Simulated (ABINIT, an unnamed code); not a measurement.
# CaCd2P2 (P-3m1): G0W0 with ABINIT, start to end, part 2 of 2

Aim: the G0W0 gap of CaCd2P2 (P-3m1) on LDA, step by step.

ABINIT 10.8.3; LDA and many-body steps on it, plane waves. Known limits of the many-body steps: not at the basis limit; mesh may overstate the screening; no spin-orbit coupling; coarse k mesh.

So far. Step 2 (Ground state): The gap is direct, at Γ. Step 3 (Empty states on the mesh, 3×3×2 mesh, 398 bands): On this mesh the gap is 0.685 eV.

**4. Screening, 3×3×2 mesh, 362 bands, screening to 217.7 eV**

The RPA dielectric matrix is built and inverted for each q.

This step: RPA screening on LDA, plane waves, norm-conserving pseudopotentials.

Input file run.abi:

```
acell 3*1.0 Angstrom
rprim 
  4.277000000008 -0.000000000002 0.000000000000
  -2.138500000002 3.703990651994 0.000000000000
  0.000000000000 0.000000000000 7.031000000000
ntypat 3
znucl 20 48 15
natom 5
typat 1 2 2 3 3
xred 
  0.000000000000 0.000000000000 0.000000000000
  0.333333333333 0.666666666667 0.636900000000
  0.666666666667 0.333333333333 0.363100000000
  0.333333333333 0.666666666667 0.240500000000
  0.666666666667 0.333333333333 0.759500000000
pp_dirpath "pseudos"
pseudos "Ca.upf, Cd.upf, P.upf"
ecut 47
ngkpt 3 3 2
nshiftk 1
shiftk 0 0 0
kptopt 1
chksymbreak 0
istwfk *1
occopt 1
irdwfk 1
optdriver 3
nband 362
ecuteps 8
inclvkb 2
awtr 1
symchi 1
indata_prefix "in"
outdata_prefix "out"
tmpdata_prefix "tmp"
```

Run with:

```console
OMP_NUM_THREADS=1 mpirun -n 8 abinit run.abi > log
```

Numbers of over 12 decimals in the logs are rounded to 6 here.

Log:

```text
.Version 10.8.3 of ABINIT. v10.8.2 released Aug 2026.

 Symmetries : space group P-3 m 1 (#164); Bravais hP (primitive hexag.)
[... echo of the input left out ...]
== DATASET  1 ==================================================================
-   mpi_nproc: 8, omp_nthreads: 1 (-1 if OMP is not activated)

--- !DatasetInfo
iteration_state: {dtset: 1, }
dimensions: {natom: 5, nkpt: 6, mband: 362, nsppol: 1, nspinor: 1, nspden: 1, mpw: 11634, }
cutoff_energies: {ecut:  47.0, pawecutdg:  -1.0, }
electrons: {nelect:   6.00000000E+01, charge:   0.00000000E+00, occopt:   1.00000000E+00, tsmear:   1.00000000E-02, }

 SCREENING: Calculation of the susceptibility and dielectric matrices

 Based on a program developped by R.W. Godby, V. Olevano, G. Onida, and L. Reining.
 Incorporated in ABINIT by V. Olevano, G.-M. Rignanese, and M. Torrent.
.Using double precision arithmetic ; gwpc =  8

[... cell and pseudopotentials left out ...]
--------------------------------------------------------------------------------

 ==== K-mesh for the wavefunctions ====
 Number of points in the irreducible wedge :     6
[... list of points left out ...]
 Together with 12 symmetry operations and time-reversal symmetry
 yields    18 points in the full Brillouin Zone.

 ==== Q-mesh for the screening function ====
 Number of points in the irreducible wedge :     6
[... list of points left out ...]
 Together with 12 symmetry operations and time-reversal symmetry
 yields    18 points in the full Brillouin Zone.

 setmesh: FFT mesh size selected  =    32x   32x   60
          total number of points  =        61440

 vcoul_init : cutoff-mode = AUXILIARY_FUNCTION
 q-points for optical limit:   1
     1)      0.000010    0.000020    0.000030

- screening: taking advantage of time-reversal symmetry
- Maximum band index for partially occupied states nbvw = 30
- Remaining bands to be divided among processors   nbcw = 332
- Number of bands treated by each node ~41

 Number of electrons calculated from density =   60.0000; Expected =   60.0000
 average of density, n =  0.079823
 r_s =    1.4408
 omega_plasma =   27.2533 [eV]

 calculating chi0 at frequencies [eV] :
  1    0.000000E+00    0.000000E+00
  2    0.000000E+00    2.725334E+01

--------------------------------------------------------------------------------
  q-point number  1        q = ( 0.000000, 0.000000, 0.000000) [r.l.u.]
--------------------------------------------------------------------------------
[... chi0 elements left out ...]
 For q-point:  0.000010 0.000020 0.000030
  dielectric constant =  50.4645
  dielectric constant without local fields =  54.3602

  Average fulfillment of the sum rule on Im[epsilon] for q-point    1 :     78.12  [%]
[... wings left out ...]
  q-point number  2        q = ( 0.333333, 0.000000, 0.000000) [r.l.u.]
--------------------------------------------------------------------------------
[... chi0 elements left out ...]
  Average fulfillment of the sum rule on Im[epsilon] for q-point    2 :     80.79  [%]

 [... 4 further q-points ...]
```

Numbers from this step:

* ε∞ with local fields, on this mesh, along the program's q direction: 50.46
* the same without local fields: 54.36
* plasma frequency: 27.25 eV
* plane waves in the screening matrix: 785

Local fields lower ε∞ by 7 %. On a Γ-centred mesh this coarse the value itself is usually too large, while a short band sum pulls it down.

**5. Self-energy, 3×3×2 mesh, 362 bands, screening to 217.7 eV**

The self-energy is evaluated for the states that the input lists, and the levels follow from it, in one-shot runs by the linearised quasiparticle equation.

This step: G0W0 on LDA, plane waves, norm-conserving pseudopotentials.

run.abi, as its differences from that of step 4:

```diff
@@ -26,8 +26,15 @@
 irdwfk 1
-optdriver 3
+optdriver 4
 nband 362
+gwcalctyp 0
+ecutsigx 47
+symsigma 1
+nkptgw 1
+kptgw 
+  0.0000000000 0.0000000000 0.0000000000
+bdgw 
+  29 32
 ecuteps 8
-inclvkb 2
-awtr 1
-symchi 1
+irdscr 1
+ppmodel 1
 indata_prefix "in"
```

Log:

```text
.Version 10.8.3 of ABINIT. v10.8.2 released Aug 2026.

 Symmetries : space group P-3 m 1 (#164); Bravais hP (primitive hexag.)
[... echo of the input left out ...]
== DATASET  1 ==================================================================
-   mpi_nproc: 8, omp_nthreads: 1 (-1 if OMP is not activated)

--- !DatasetInfo
iteration_state: {dtset: 1, }
dimensions: {natom: 5, nkpt: 6, mband: 362, nsppol: 1, nspinor: 1, nspden: 1, mpw: 11634, }
cutoff_energies: {ecut:  47.0, pawecutdg:  -1.0, }
electrons: {nelect:   6.00000000E+01, charge:   0.00000000E+00, occopt:   1.00000000E+00, tsmear:   1.00000000E-02, }

 SIGMA: Calculation of the GW corrections

 Based on a program developped by R.W. Godby, V. Olevano, G. Onida, and L. Reining.
 Incorporated in ABINIT by V. Olevano, G.-M. Rignanese, and M. Torrent.
.Using double precision arithmetic ; gwpc =  8

[... cell and pseudopotentials left out ...]
--------------------------------------------------------------------------------

 ==== K-mesh for the wavefunctions ====
 Number of points in the irreducible wedge :     6
[... list of points left out ...]
 Together with 12 symmetry operations and time-reversal symmetry
 yields    18 points in the full Brillouin Zone.

 ==== Q-mesh for screening function ====
 Number of points in the irreducible wedge :     6
[... list of points left out ...]
 Together with 12 symmetry operations and time-reversal symmetry
 yields    18 points in the full Brillouin Zone.

 vcoul_init : cutoff-mode = AUXILIARY_FUNCTION
 q-points for optical limit:   1
     1)      0.000010    0.000020    0.000030
 setmesh: FFT mesh size selected  =    45x   45x   81
          total number of points  =       164025

 Number of electrons calculated from density =   60.0000; Expected =   60.0000
 average of density, n =  0.079823
 r_s =    1.4408
 omega_plasma =   27.2533 [eV]

 === KS Band Gaps ===
  >>>> For spin  1
   Minimum direct gap =   0.6845 [eV], located at k-point      :   0.0000  0.0000  0.0000
   Fundamental gap    =   0.6845 [eV], Top of valence bands at :   0.0000  0.0000  0.0000
                                       Bottom of conduction at :   0.0000  0.0000  0.0000
 SIGMA fundamental parameters:
 PLASMON POLE MODEL  1
 number of plane-waves for SigmaX                11585
 number of plane-waves for SigmaC and W            785
 number of plane-waves for wavefunctions         11585
 number of bands                                   362
 number of independent spin polarizations            1
 number of spinorial components                      1
 number of k-points in IBZ                           6
 number of q-points in IBZ                           6
 number of symmetry operations                      12
 number of k-points in BZ                           18
 number of q-points in BZ                           18
 number of frequencies for dSigma/dE                 9
 frequency step for dSigma/dE [eV]                0.25
 number of omega for Sigma on real axis              0
 max omega for Sigma on real axis  [eV]           0.00
 zcut for avoiding poles [eV]                     0.10

 EPSILON^-1 parameters (SCR file):
 dimension of the eps^-1 matrix on file            785
 dimension of the eps^-1 matrix used               785
 number of plane-waves for wavefunctions         11585
 number of bands                                   362
 number of q-points in IBZ                           6
 number of frequencies                               2
 number of real frequencies                          1
 number of imag frequencies                          1

 matrix elements of self-energy operator (all in [eV])

 Perturbative Calculation

--- !SelfEnergy_ee
iteration_state: {dtset: 1, }
kpoint     : [   0.000,    0.000,    0.000, ]
spin       : 1
KS_gap     :    0.685
QP_gap     :    1.417
Delta_QP_KS:    0.732
data: !SigmaeeData |
     Band     E0 <VxcDFT>   SigX SigC(E0)      Z dSigC/dE  Sig(E)    E-E0       E
       29   6.895 -13.235 -15.046   1.098   0.779  -0.284 -13.790  -0.555   6.341
       30   6.895 -13.235 -15.046   1.098   0.779  -0.284 -13.790  -0.555   6.341
       31   7.580 -11.052  -6.623  -4.204   0.793  -0.261 -10.874   0.178   7.758
       32   7.875 -12.604  -8.191  -3.963   0.792  -0.262 -12.247   0.357   8.233

== END DATASET(S) ==============================================================
================================================================================

 -outvars: echo values of variables after computation  --------
           etotal      0.0000000000E+00
            nband         362
             nkpt           6
          spgroup         164
 [... the other variables as echoed above ...]

 Calculation completed.
```

This step gave:

| Property | Result |
| --- | --- |
| G0W0 gap on the points computed | 1.417 eV |
| starting gap on the mesh | 0.6846 eV |
| k of the valence top | 0, 0, 0 |
| k of the conduction bottom | 0, 0, 0 |
| Z at the valence top | 0.779 |
| Z at the conduction bottom | 0.793 |
| least direct G0W0 gap on the computed points | 1.417 eV |

The gap on the mesh goes from 0.68 eV to 1.42 eV, a correction of +0.73 eV.

Limits: finite bands, cutoff and mesh; no spin-orbit coupling; coarse k mesh. v1 is the top filled band, c1 the lowest empty one. The levels before and after the correction (eV, zero at the valence-band top of each column):

```csv
,conduction bottom,valence top
Kohn-Sham,0.68,0.00
G0W0,1.42,0.00
```

|  | level | energy (eV) |
| --- | --- | --- |
| Kohn-Sham | Γ v2-v1 | 0.000 |
| Kohn-Sham | Γ c1 | 0.685 |
| Kohn-Sham | Γ c2 | 0.980 |
| G0W0 | Γ v2-v1 | 0.000 |
| G0W0 | Γ c1 | 1.417 |
| G0W0 | Γ c2 | 1.892 |

**7. Outcome**

```
LDA gap              : 0.68 eV, direct
G0W0 gap on the mesh : 1.42 eV
GW settings          : 3×3×2 mesh, 362 bands, screening to 217.7 eV, Godby-Needs plasmon pole
known limits         : not at the basis limit; mesh may overstate the screening; no spin-orbit coupling; coarse k mesh
```

G0W0 moves the gap on the mesh from 0.68 eV to 1.42 eV (+0.73 eV), with Z of 0.78 and 0.79 at the edges. Local fields lower the RPA ε∞ on this mesh from 54.36 to 50.46; a Γ-centred mesh this coarse tends to raise both, most where the direct gap is narrow, while a short band sum lowers them. Only 1 of the mesh's irreducible points was corrected, so a valley elsewhere could overtake. The dearest step here is «empty states on the mesh». Bands and cutoff are finite, so the gap is not at the basis limit. The miss can reach some tenths of an eV and take either sign; the mesh is an error of its own. In the G0W0 run levels were corrected at 1 k point alone, so a gap called «on the mesh» is the least over those, and an edge elsewhere would be missed. The 3×3×2 mesh is coarse for this cell, which bears on the long-range parts of exchange and screening. The RPA ε∞ on this mesh reaches over 25; with a narrow direct gap a coarse mesh can overstate it, and the correction is then too small. The many-body steps are scalar-relativistic: spin-orbit coupling is not in them.

[Paths, hosts, dates, memory and timing lines, banners, echoed tables and standing remarks are left out of the program output.]

[Logs are printed without paths, hosts, clocks, repeated set-up lines and the standing remarks that a program may print on its own settings, such as how far it seeks lower states.]

[Runs of the session that timed out or met a known fault of the program may be left out.]

[Hosts, paths, dates, database ids (printed as entryN), source tags and the programs' standing remarks are cut or masked in the printed files.]

[G0W0 gaps are taken among the corrected bands and points alone; a level outside them can change the order at an edge.]

[Where the unnamed code stands beside ABINIT at settings called matched, ABINIT's density can come from a denser mesh and the files from another edition; pairs whose starting gaps differed by over 0.03 eV were left out, so agreement reads better than it is.]
